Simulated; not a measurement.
# The substitutional impurity Tl_Al in AlN (F-43m) at charge 0

One charge state (0) of a substitutional impurity in AlN (F-43m), run in a cell of 54 host atoms with 1 Al taken out and 1 Tl put in.

Method: plane-wave PAW DFT, r2SCAN; relaxation and single points of a defect supercell.

## (1) The starting structure

The cell holds 54 atoms: 26 Al, 27 N and 1 Tl. Cell: a = 9.269 Å, b = 9.269 Å, c = 9.269 Å, α = 60.0°, β = 60.0°, γ = 60.0°. It derives from AlN (space group F-43m). Nearest the centre at fractional (0.333, 0.667, 0.667): Tl35 at 0.00 Å, N34 at 1.89 Å, N30 at 1.89 Å, N18 at 1.89 Å, N36 at 1.89 Å, Al23 at 3.09 Å, Al31 at 3.09 Å, Al5 at 3.09 Å.

Coordinates:

```xyz
54
Lattice="0.0000 6.5542 6.5542 6.5542 0.0000 6.5542 6.5542 6.5542 0.0000" Properties=species:S:1:pos:R:3 pbc="T T T"
Al    0.0000    0.0000    0.0000
N     1.0924    1.0924    1.0924
Al    2.1847    2.1847    0.0000
N     3.2771    3.2771    1.0924
Al    4.3695    4.3695    0.0000
N     5.4618    5.4618    1.0924
Al    2.1847    0.0000    2.1847
N     3.2771    1.0924    3.2771
Al    4.3695    2.1847    2.1847
N     5.4618    3.2771    3.2771
Al    6.5542    4.3695    2.1847
N     7.6466    5.4618    3.2771
Al    4.3695    0.0000    4.3695
N     5.4618    1.0924    5.4618
Al    6.5542    2.1847    4.3695
N     7.6466    3.2771    5.4618
Al    8.7389    4.3695    4.3695
N     9.8313    5.4618    5.4618
Al    0.0000    2.1847    2.1847
N     1.0924    3.2771    3.2771
Al    2.1847    4.3695    2.1847
N     3.2771    5.4618    3.2771
Al    4.3695    6.5542    2.1847
N     5.4618    7.6466    3.2771
Al    2.1847    2.1847    4.3695
N     3.2771    3.2771    5.4618
Al    4.3695    4.3695    4.3695
N     5.4618    5.4618    5.4618
Al    6.5542    6.5542    4.3695
N     7.6466    7.6466    5.4618
Al    4.3695    2.1847    6.5542
N     5.4618    3.2771    7.6466
Al    6.5542    4.3695    6.5542
N     7.6466    5.4618    7.6466
Tl    8.7389    6.5542    6.5542
N     9.8313    7.6466    7.6466
Al    0.0000    4.3695    4.3695
N     1.0924    5.4618    5.4618
Al    2.1847    6.5542    4.3695
N     3.2771    7.6466    5.4618
Al    4.3695    8.7389    4.3695
N     5.4618    9.8313    5.4618
Al    2.1847    4.3695    6.5542
N     3.2771    5.4618    7.6466
Al    4.3695    6.5542    6.5542
N     5.4618    7.6466    7.6466
Al    6.5542    8.7389    6.5542
N     7.6466    9.8313    7.6466
Al    4.3695    4.3695    8.7389
N     5.4618    5.4618    9.8313
Al    6.5542    6.5542    8.7389
N     7.6466    7.6466    9.8313
Al    8.7389    8.7389    8.7389
N     9.8313    9.8313    9.8313
```

Screening for the image-charge correction: ε∞ = 4.64, ε0 = 8.51, computed on the host (DFPT, PBEsol, on the r2SCAN cell), and a cell off the functional's own equilibrium shifts the ionic part.

The cell's shortest repeat is 9.3 Å.

Spin is on, and the cell's moment is fixed at 2 μB.

## (2) Geometry, r2SCAN

Random displacements of about 0.05 Å break the site symmetry at the start, so that the relaxation can reach a distorted minimum if there is one. Forces are taken at one point at (¼, ¼, ¼). The moment is locked at 2 μB to get this spin state; other moments, where tried, are runs of their own.

Contents of q0_M2.relax/input.yaml:

```yaml
crystal:
  lattice:
    - [0.0, 6.55418986, 6.55418986]
    - [6.55418986, 0.0, 6.55418986]
    - [6.55418986, 6.55418986, 0.0]
  atoms:
    - { symbol: Al, position: [0.0, 0.0, 0.0] }
    - { symbol: "N", position: [0.08333333, 0.08333333, 0.08333333] }
    - { symbol: Al, position: [0.0, 0.0, 0.33333333] }
    - { symbol: "N", position: [0.08333333, 0.08333333, 0.41666667] }
    - { symbol: Al, position: [0.0, 0.0, 0.66666667] }
    - { symbol: "N", position: [0.08333333, 0.08333333, 0.75] }
    - { symbol: Al, position: [0.0, 0.33333333, 0.0] }
    - { symbol: "N", position: [0.08333333, 0.41666667, 0.08333333] }
    - { symbol: Al, position: [0.0, 0.33333333, 0.33333333] }
    - { symbol: "N", position: [0.08333333, 0.41666667, 0.41666667] }
    - { symbol: Al, position: [0.0, 0.33333333, 0.66666667] }
    - { symbol: "N", position: [0.08333333, 0.41666667, 0.75] }
    - { symbol: Al, position: [0.0, 0.66666667, 0.0] }
    - { symbol: "N", position: [0.08333333, 0.75, 0.08333333] }
    - { symbol: Al, position: [0.0, 0.66666667, 0.33333333] }
    - { symbol: "N", position: [0.08333333, 0.75, 0.41666667] }
    - { symbol: Al, position: [0.0, 0.66666667, 0.66666667] }
    - { symbol: "N", position: [0.08333333, 0.75, 0.75] }
    - { symbol: Al, position: [0.33333333, 0.0, 0.0] }
    - { symbol: "N", position: [0.41666667, 0.08333333, 0.08333333] }
    - { symbol: Al, position: [0.33333333, 0.0, 0.33333333] }
    - { symbol: "N", position: [0.41666667, 0.08333333, 0.41666667] }
    - { symbol: Al, position: [0.33333333, 0.0, 0.66666667] }
    - { symbol: "N", position: [0.41666667, 0.08333333, 0.75] }
    - { symbol: Al, position: [0.33333333, 0.33333333, 0.0] }
    - { symbol: "N", position: [0.41666667, 0.41666667, 0.08333333] }
    - { symbol: Al, position: [0.33333333, 0.33333333, 0.33333333] }
    - { symbol: "N", position: [0.41666667, 0.41666667, 0.41666667] }
    - { symbol: Al, position: [0.33333333, 0.33333333, 0.66666667] }
    - { symbol: "N", position: [0.41666667, 0.41666667, 0.75] }
    - { symbol: Al, position: [0.33333333, 0.66666667, 0.0] }
    - { symbol: "N", position: [0.41666667, 0.75, 0.08333333] }
    - { symbol: Al, position: [0.33333333, 0.66666667, 0.33333333] }
    - { symbol: "N", position: [0.41666667, 0.75, 0.41666667] }
    - { symbol: Tl, position: [0.33333333, 0.66666667, 0.66666667] }
    - { symbol: "N", position: [0.41666667, 0.75, 0.75] }
    - { symbol: Al, position: [0.66666667, 0.0, 0.0] }
    - { symbol: "N", position: [0.75, 0.08333333, 0.08333333] }
    - { symbol: Al, position: [0.66666667, 0.0, 0.33333333] }
    - { symbol: "N", position: [0.75, 0.08333333, 0.41666667] }
    - { symbol: Al, position: [0.66666667, 0.0, 0.66666667] }
    - { symbol: "N", position: [0.75, 0.08333333, 0.75] }
    - { symbol: Al, position: [0.66666667, 0.33333333, 0.0] }
    - { symbol: "N", position: [0.75, 0.41666667, 0.08333333] }
    - { symbol: Al, position: [0.66666667, 0.33333333, 0.33333333] }
    - { symbol: "N", position: [0.75, 0.41666667, 0.41666667] }
    - { symbol: Al, position: [0.66666667, 0.33333333, 0.66666667] }
    - { symbol: "N", position: [0.75, 0.41666667, 0.75] }
    - { symbol: Al, position: [0.66666667, 0.66666667, 0.0] }
    - { symbol: "N", position: [0.75, 0.75, 0.08333333] }
    - { symbol: Al, position: [0.66666667, 0.66666667, 0.33333333] }
    - { symbol: "N", position: [0.75, 0.75, 0.41666667] }
    - { symbol: Al, position: [0.66666667, 0.66666667, 0.66666667] }
    - { symbol: "N", position: [0.75, 0.75, 0.75] }
  host:
    repeats: [3, 3, 3]
    atoms:
      - { symbol: Al, position: [0.0, 0.0, 0.0] }
      - { symbol: "N", position: [0.25, 0.25, 0.25] }
basis:
  ecutwfc: 500
  xc_grid: 2
hamiltonian:
  xc: r2scan
  pseudopotentials: { kind: paw, paw: { folder: soft_1 } }
kpoints:
  mp_grid: { grid: [1, 1, 1], shift: [0.25, 0.25, 0.25] }
magnetization:
  spin_polarized: true
  initial_magnetization: 2
  spin_locking: { lock_magnetization: hard }
scf:
  occupations: { method: fixed }
  max_iter: 80
output:
  forces: true
  charged_corrections:
    epsilon: 4.64
    static_epsilon: 8.51
    defect_position: [0.333333, 0.666667, 0.666667]
relax:
  f_tol: 0.02
  max_steps: 80
  random_displacement: { amplitude: 0.05, seed: 3811 }
checkpoint:
  write: "../q0_M2.relax.run"
  compress: false
  write_wavefunctions: true
  write_every: 100000
```

Command:

```console
$ dft run input.yaml --threads 4 --pin off --max-ram 7536MiB --backend cpu --events-out ev --progress --plain --runs-dir out
```

Numbers of over 12 decimals in the logs are rounded to 6 here.

The log of the run:

```text
[... repeated set-up lines and file paths are left out, and long positions are rounded to six places ...]
Warning: This run holds its total moment fixed (magnetization.spin_locking.lock_magnetization: hard) and mixes its density by anderson or broyden (scf.mixing.algorithm, typed or taken by auto). [...]
Engine: dft, x86_64-unknown-linux-gnu
Pseudopotentials: kind: paw
Pseudopotential: Al, paw, valence charge 3, recommended cutoff 500 eV (meta_gga), soft_1/Al.paw
Pseudopotential: N, paw, valence charge 5, recommended cutoff 500 eV (meta_gga), soft_1/N.paw
Pseudopotential: Tl, paw, valence charge 13, recommended cutoff 500 eV (meta_gga), soft_1/Tl.paw
Functional definition: r2SCAN
  parameter k0 = 0.174
  parameter k1 = 0.065
  parameter a1 = 4.9479
  exchange = r2scan_x(k0 = k0, k1 = k1, a1 = a1)
  correlation = r2scan_c
Crystal: 54 atoms, lattice volume = 563.102 Å³
Basis set: ecut = 500 eV, 14331 PW (Γ), exchange–correlation on 144×144×144 points (8 copies of the dense FFT grid, shifted against one another)
Bands: 168, of which v1, the nominal top of the filled ones, is band 113 counted from 1 (112 counted from 0)
Symmetry: 1 space group operations
k-points: 1
Non-local potential: Al, projectors of the file, l = 0: 2, l = 1: 2, l = 2: 1
Non-local potential: N, projectors of the file, l = 0: 2, l = 1: 2, l = 2: 1
Non-local potential: Tl, projectors of the file, l = 0: 2, l = 1: 2, l = 2: 2, l = 3: 1
PAW form: soft (Blöchl's): semilocal exchange-correlation on the pseudo side does not see the compensation charge
PAW frozen core: Al, regenerated for the run's functional (the file was generated under x = pbe(κ = 0.804, μ = 0.219515), c = pbe(β = 0.066725))
PAW frozen core: N, regenerated for the run's functional (the file was generated under x = pbe(κ = 0.804, μ = 0.219515), c = pbe(β = 0.066725))
PAW frozen core: Tl, regenerated for the run's functional (the file was generated under x = pbe(κ = 0.804, μ = 0.219515), c = pbe(β = 0.066725))
PAW one-centre angular grid: Al, 302 points (default); XC on 160 Gauss nodes
PAW one-centre angular grid: N, 302 points (default); XC on 160 Gauss nodes
PAW one-centre angular grid: Tl, 590 points (default); XC on 160 Gauss nodes
Initial density: superposition of atomic densities (chi_scale 0.1, normalization cell, long waves kept (reshape's long-wave potential 0.26 eV rms))
Starting moments: Σ|m| = 2 μB on 54 of 54 sites
Initial wavefunctions: pseudopotential atomic-orbital guess
Functional: x = r2scan, c = r2scan; τ floored in thin density (d = 2e-4 eV/Å³)
SCF iter   1: F=—  HF=-35997.241343 eV  |F-HF|=—  |Δ(HF+E_count)|=         —  Δρ=6.77e-2 (↑6.77e-2 ↓6.64e-2)  dr2=1.27e2  dr2_τ=3.68e0  dr2_m=7.02e-2  M=2.000 μB ∫|m|=2.001 μB  β_m=1.20  ethr=3.10e-3  ⟨swp⟩=5.0  Hψ=1160  notcnv=0  defer=102
preconditioner: auto → Resta (q_TF=auto, 2.343 Å⁻¹)  ε∞=3.3  [insulator: Δε(μ)=0.017 eV  Ē_g=15.469 eV  n_scr=112 (ndim 8)  ℏωp=23.5 eV  f_vac=0.000  ε∞_Penn≈3.3]
spin=Collinear: Resta preconditioning applied to the charge; magnetization (m = ρ↑ − ρ↓) channel mixes plain (no charge-response kernel on spin).
SCF iter   2: F=—  HF=-35972.568488 eV  |F-HF|=—  |Δ(HF+E_count)|=    2.47e1  Δρ=3.61e-2 (↑3.51e-2 ↓3.61e-2)  dr2=3.46e1  dr2_τ=2.95e-1  dr2_m=1.58e-1  M=2.000 μB ∫|m|=2.083 μB  β_m=1.20  ethr=3.10e-3  ⟨swp⟩=3.0  Hψ=597  notcnv=0  defer=105  κ⁻¹=1.0e0(r=1)
SCF iter   3: F=—  HF=-35968.477370 eV  |F-HF|=—  |Δ(HF+E_count)|=    4.09e0  Δρ=1.85e-2 (↑1.85e-2 ↓1.78e-2)  dr2=4.73e0  dr2_τ=6.19e-2  dr2_m=6.23e-2  M=2.000 μB ∫|m|=2.162 μB  β_m=1.20  ethr=3.10e-3  ⟨swp⟩=3.0  Hψ=487  notcnv=0  defer=103  κ⁻¹=9.7e-2(r=2)
SCF iter   4: F=—  HF=-35969.087865 eV  |F-HF|=—  |Δ(HF+E_count)|=   6.10e-1  Δρ=1.24e-2 (↑1.24e-2 ↓1.22e-2)  dr2=1.72e0  dr2_τ=2.54e-2  dr2_m=3.50e-3  M=2.000 μB ∫|m|=2.102 μB  β_m=1.20  ethr=2.09e-3  ⟨swp⟩=2.0  Hψ=358  notcnv=0  defer=104  κ⁻¹=8.9e-3(r=3)
SCF iter   5: F=—  HF=-35969.243161 eV  |F-HF|=—  |Δ(HF+E_count)|=   1.55e-1  Δρ=3.97e-3 (↑3.86e-3 ↓3.97e-3)  dr2=1.75e-1  dr2_τ=4.08e-3  dr2_m=3.68e-3  M=2.000 μB ∫|m|=2.094 μB  β_m=1.20  ethr=7.62e-4  ⟨swp⟩=2.0  Hψ=247  notcnv=0  defer=103  κ⁻¹=2.9e-3(r=4)
SCF iter   6: F=—  HF=-35969.286746 eV  |F-HF|=—  |Δ(HF+E_count)|=   4.36e-2  Δρ=1.18e-3 (↑1.06e-3 ↓1.18e-3)  dr2=1.52e-2  dr2_τ=3.56e-4  dr2_m=1.08e-3  M=2.000 μB ∫|m|=2.088 μB  β_m=1.20  ethr=7.74e-5  ⟨swp⟩=2.5  Hψ=439  notcnv=0  defer=105  κ⁻¹=2.9e-4(r=5)
SCF iter   7: F=—  HF=-35969.290961 eV  |F-HF|=—  |Δ(HF+E_count)|=   4.22e-3  Δρ=6.91e-4 (↑6.91e-4 ↓6.79e-4)  dr2=5.48e-3  dr2_τ=1.07e-4  dr2_m=4.84e-5  M=2.000 μB ∫|m|=2.087 μB  β_m=1.20  ethr=6.74e-6  ⟨swp⟩=2.0  Hψ=470  notcnv=0  defer=106  κ⁻¹=7.0e-5(r=6)
SCF iter   8: F=—  HF=-35969.292125 eV  |F-HF|=—  |Δ(HF+E_count)|=   1.16e-3  Δρ=4.00e-4 (↑3.63e-4 ↓4.00e-4)  dr2=1.84e-3  dr2_τ=2.91e-5  dr2_m=3.16e-5  M=2.000 μB ∫|m|=2.086 μB  β_m=1.20  ethr=2.42e-6  ⟨swp⟩=2.0  Hψ=566  notcnv=0  defer=106  κ⁻¹=7.4e-6(r=7)
SCF iter   9: F=—  HF=-35969.292611 eV  |F-HF|=—  |Δ(HF+E_count)|=   4.86e-4  Δρ=1.38e-4 (↑1.30e-4 ↓1.38e-4)  dr2=2.72e-4  dr2_τ=2.95e-6  dr2_m=5.25e-6  M=2.000 μB ∫|m|=2.085 μB  β_m=1.20  ethr=8.13e-7  ⟨swp⟩=2.0  Hψ=469  notcnv=0  defer=106  κ⁻¹=2.2e-6(r=8)
[...]
relax step   3: F+E_penalty+E_count = -35975.73917401 eV  Δ(F+E_penalty+E_count) = -1.446e0 eV  max|allowed force component| = 1.088e0 eV/Å  Δτ_max = 0.1519 Å  (9 SCF iters, dr2 threshold 1.00e-4 eV, accepted)
relax step   4: F+E_penalty+E_count = -35975.89999024 eV  Δ(F+E_penalty+E_count) = -1.608e-1 eV  max|allowed force component| = 3.462e-1 eV/Å  Δτ_max = 0.2000 Å  (7 SCF iters, dr2 threshold 1.00e-4 eV, accepted)
relax step   5: F+E_penalty+E_count = -35975.95043618 eV  Δ(F+E_penalty+E_count) = -5.045e-2 eV  max|allowed force component| = 2.028e-1 eV/Å  Δτ_max = 0.0422 Å  (8 SCF iters, dr2 threshold 1.21e-5 eV, accepted)
relax step   6: F+E_penalty+E_count = -35975.95700005 eV  Δ(F+E_penalty+E_count) = -6.564e-3 eV  max|allowed force component| = 5.256e-2 eV/Å  Δτ_max = 0.0250 Å  (7 SCF iters, dr2 threshold 4.16e-6 eV, accepted)
[...]
relax step   7: F+E_penalty+E_count = -35975.95791858 eV  Δ(F+E_penalty+E_count) = -9.185e-4 eV  max|allowed force component| = 1.193e-2 eV/Å  Δτ_max = 0.0146 Å  (8 SCF iters, accepted)
NSCF: frozen V_eff on 1 k-points
the band table was solved once a step of the walk had ended and its energy, with any forces and stress, was formed, with the checks that follow a solve (1912 applications of the Hamiltonian). They found nothing against the state; [...]
iter 1 solved again at ethr=2.68e-11 eV; its pass at ethr=3.10e-3 eV (dr2=6.07e-8 eV) is discarded
SCF iter   1: F=—  HF=-35975.957919 eV  |F-HF|=—  |Δ(HF+E_count)|=         —  Δρ=2.23e-6 (↑2.17e-6 ↓2.23e-6)  dr2=6.06e-8  dr2_τ=1.03e-9  dr2_m=9.64e-10  M=2.000 μB ∫|m|=2.193 μB  β_m=1.20  ethr=2.68e-11  ⟨swp⟩=1.0  Hψ=940  notcnv=0
SCF iter   2: F=-35975.957919 eV  HF=-35975.957919 eV  |F-HF|=2.65e-8  |Δ(HF+E_count)|=   2.49e-8  Δρ=1.57e-6 (↑1.57e-6 ↓1.57e-6)  dr2=3.08e-8  dr2_τ=4.26e-10  dr2_m=3.82e-11  M=2.000 μB ∫|m|=2.193 μB  ethr=2.68e-11  ⟨swp⟩=3.0  Hψ=653  notcnv=0
SCF 8 converged in 2 iterations: F = -35975.957919 eV  dr2 = 3.08e-8
NSCF: frozen V_eff on 1 k-points
the band table was solved once a step of the walk had ended and its energy, with any forces and stress, was formed, with the checks that follow a solve (1295 applications of the Hamiltonian). They found nothing against the state; [...]
SCF converged after 2 iterations
Stability not checked: this state was not tested for a lower state beside it, because the mixer in use, unlike msr1, does not test its closes by its own steps (another_mixer; see scf.mixing.algorithm and scf.lower_state_search)
Magnetization: 2.0000 μB (114.0000 up, 112.0000 down)
Absolute magnetization: 2.1943 μB (∫|ρ↑−ρ↓|, with the PAW one-centre terms)
Spin contamination: 0.0106 ħ² per cell (⟨S²⟩ above its minimum at these occupations)
Per-site moments (μB) at R_I (Å): [(0.000144178, 0.779487), (0.00178154, 0.779424), (0.000130622, 0.779412), [... 51 left out ...]
Free energy (F): -35975.957919 eV
Harris-Foulkes:  -35975.957919 eV  (|F-HF|=2.65e-8)
Internal energy: -35975.957919 eV  (E = F + TS)
E sigma→0 (E₀):  -35975.957919 eV
Fermi energy:    9.362173 (↑ 10.418449, ↓ 7.748820) eV
--- Per-component energies (eV) ---
  E_band       = 370.012267
  E_kinetic    = 4526.754791
  E_local      = -6636.828030  (includes V_loc(G=0)·N_el)
  E_nonlocal   = 1489.783429
  E_hartree    = 2508.131069
  E_xc         = -2740.844155
  E_vxc        = -3287.967835  (∫ρ·V_xc dr)
  E_paw        = -26077.965462  (= ΣΔE_a)
  E_vpaw       = -915.574966  (= ΣTr[D̂ρ^β])
  E_aug_tail   = -0.000223  (compensation charges beyond the density's cutoff)
  E_vtau       = 177.582615  (kinetic-family band-sum trace: ∫τ·v_τ [+ j·A + Jᵃ·Aᵃ] dr)
  E_ewald      = -9043.667830
  E_core_change = -1.321507  (= ΣΔE_core)
  E_smearing   = -0.000000  (= −TS)
  E_closure    = 0.000000  (closes the sum)
  Σ components = -35975.957919   (vs F -35975.957919, Δ=0.00e0)
--- Forces (eV/Å), atoms counted from 1 ---
  atom   1  Al     0.00877087     0.00013804     0.00300516
  atom   2  N     -0.00294602    -0.00243765    -0.00196686
  [... 2 atoms left out ...]
  atom   5  Al     0.00274478     0.00309549     0.00494976
  [... 7 atoms left out ...]
  atom  13  Al    -0.00042809     0.00046895     0.00208585
  [... 4 atoms left out ...]
  atom  18  N     -0.00993701     0.01032670     0.00341048
  [... 4 atoms left out ...]
  atom  23  Al     0.00089529     0.00422615     0.00567093
  [... 6 atoms left out ...]
  atom  30  N      0.00491689    -0.00607263     0.00275404
  atom  31  Al    -0.00241210     0.00074955     0.00359959
  [... 2 atoms left out ...]
  atom  34  N      0.00056405     0.00003364     0.00054251
  atom  35  Tl    -0.00403130     0.00710065     0.01179479
  atom  36  N     -0.00802941    -0.00187554    -0.00887145
  [... 16 atoms left out ...]
  atom  53  Al     0.00063386    -0.00751691    -0.00728953
  [... 1 atom left out ...]
  max |Σ_I F_I| component: 1.36e-2 eV/Å
--- Band table (eV) ---
  k-point 0 ↑: bands = ["-8.6997", "-8.0145", "-7.7439", "-7.5431", [... 160 left out ...] "18.6397", "18.9723", "19.0685", "19.0845"]
  k-point 0 ↓: bands = ["-8.5816", "-7.8467", "-7.4519", "-7.4398", [... 160 left out ...] "18.6839", "19.0112", "19.0971", "19.1093"]
--- Relaxed structure (7 steps of the walk, 7 accepted, 0 SCFs on fresh bases) ---
  F+E_penalty+E_count = -35975.95791858 eV   max|allowed force component| = 1.193e-2 eV/Å
  atoms:
    - { symbol: Al, position: [-0.000674, 0.000566, 0.000347] }
    - { symbol: N, position: [0.082751, 0.084134, 0.083918] }
    [... 2 atoms left out ...]
    - { symbol: Al, position: [-0.005735, 0.010547, 0.664519] }
    [... 7 atoms left out ...]
    - { symbol: Al, position: [-0.005732, 0.664793, 0.010248] }
    [... 4 atoms left out ...]
    - { symbol: N, position: [0.015551, 0.773290, 0.772911] }
    [... 4 atoms left out ...]
    - { symbol: Al, position: [0.333860, 0.003484, 0.666891] }
    [... 6 atoms left out ...]
    - { symbol: N, position: [0.431208, 0.376675, 0.763089] }
    - { symbol: Al, position: [0.333869, 0.667135, 0.003248] }
    [... 2 atoms left out ...]
    - { symbol: N, position: [0.430998, 0.763212, 0.376908] }
    - { symbol: Tl, position: [0.330385, 0.667991, 0.668129] }
    - { symbol: N, position: [0.430979, 0.763153, 0.762851] }
    [... 16 atoms left out ...]
    - { symbol: Al, position: [0.670442, 0.667046, 0.666801] }
    [... 1 atom left out ...]
```

Run time: 2.9 min. Hardware: 4 threads of Intel Xeon Platinum 8259CL at 2.50GHz (Skylake/Cascade Lake), shared host; peak memory 1.9 GiB.

Step by step:

| step | energy less that of the first step (eV) | largest force component (eV/Å) |
| --- | --- | --- |
| 1 | 0.0000 | 5.7605 |
| 2 | -4.9999 | 2.4217 |
| 3 | -6.4464 | 1.0884 |
| 4 | -6.6073 | 0.3462 |
| 5 | -6.6577 | 0.2028 |
| 6 | -6.6643 | 0.0526 |
| 7 | -6.6652 | 0.0119 |

The atoms that moved most (Å, from the sites as typed, ahead of the random displacement, the mean shift of all atoms taken out):

| atom | dx | dy | dz | length |
| --- | --- | --- | --- | --- |
| N18 | 0.294 | -0.291 | -0.290 | 0.506 |
| N30 | -0.185 | 0.184 | -0.165 | 0.309 |
| N34 | -0.183 | -0.164 | 0.182 | 0.305 |
| N36 | 0.162 | 0.181 | 0.181 | 0.303 |
| Al17 | -0.026 | -0.052 | -0.052 | 0.078 |
| Al5 | 0.046 | -0.049 | 0.033 | 0.075 |
| Al13 | 0.046 | 0.032 | -0.048 | 0.074 |
| Al47 | -0.032 | 0.030 | 0.014 | 0.046 |

The largest force component ends at 0.0119 eV/Å, within the tolerance of 0.02 eV/Å. The energy fell by 6.67 eV, counted from the randomly displaced start.

Neighbours of Tl35 at the end:

| atom | distance (Å) |
| --- | --- |
| N36 | 2.199 |
| N34 | 2.204 |
| N30 | 2.205 |
| N18 | 2.383 |
| Al31 | 3.119 |
| Al23 | 3.120 |
| Al25 | 3.124 |
| Al29 | 3.127 |
| Al21 | 3.127 |
| Al33 | 3.128 |
| Al53 | 3.142 |
| Al13 | 3.144 |
| Al47 | 3.145 |
| Al5 | 3.146 |
| Al51 | 3.146 |
| Al17 | 3.152 |

[end of part 1 of 2]

[Logs are printed without paths, hosts, clocks, repeated set-up lines and the standing remarks that a program may print on its own settings, such as how far it seeks lower states.]

[Hosts, paths, dates, database ids (printed as entryN), source tags and the programs' standing remarks are cut or masked in the printed files.]

[A defect's name tells the site on which it was built; relaxed atoms can leave that site.]

[For some hosts the program warned that the k-mesh of the response run may be too coarse for force constants and the static dielectric constant; such warnings are not shown here.]
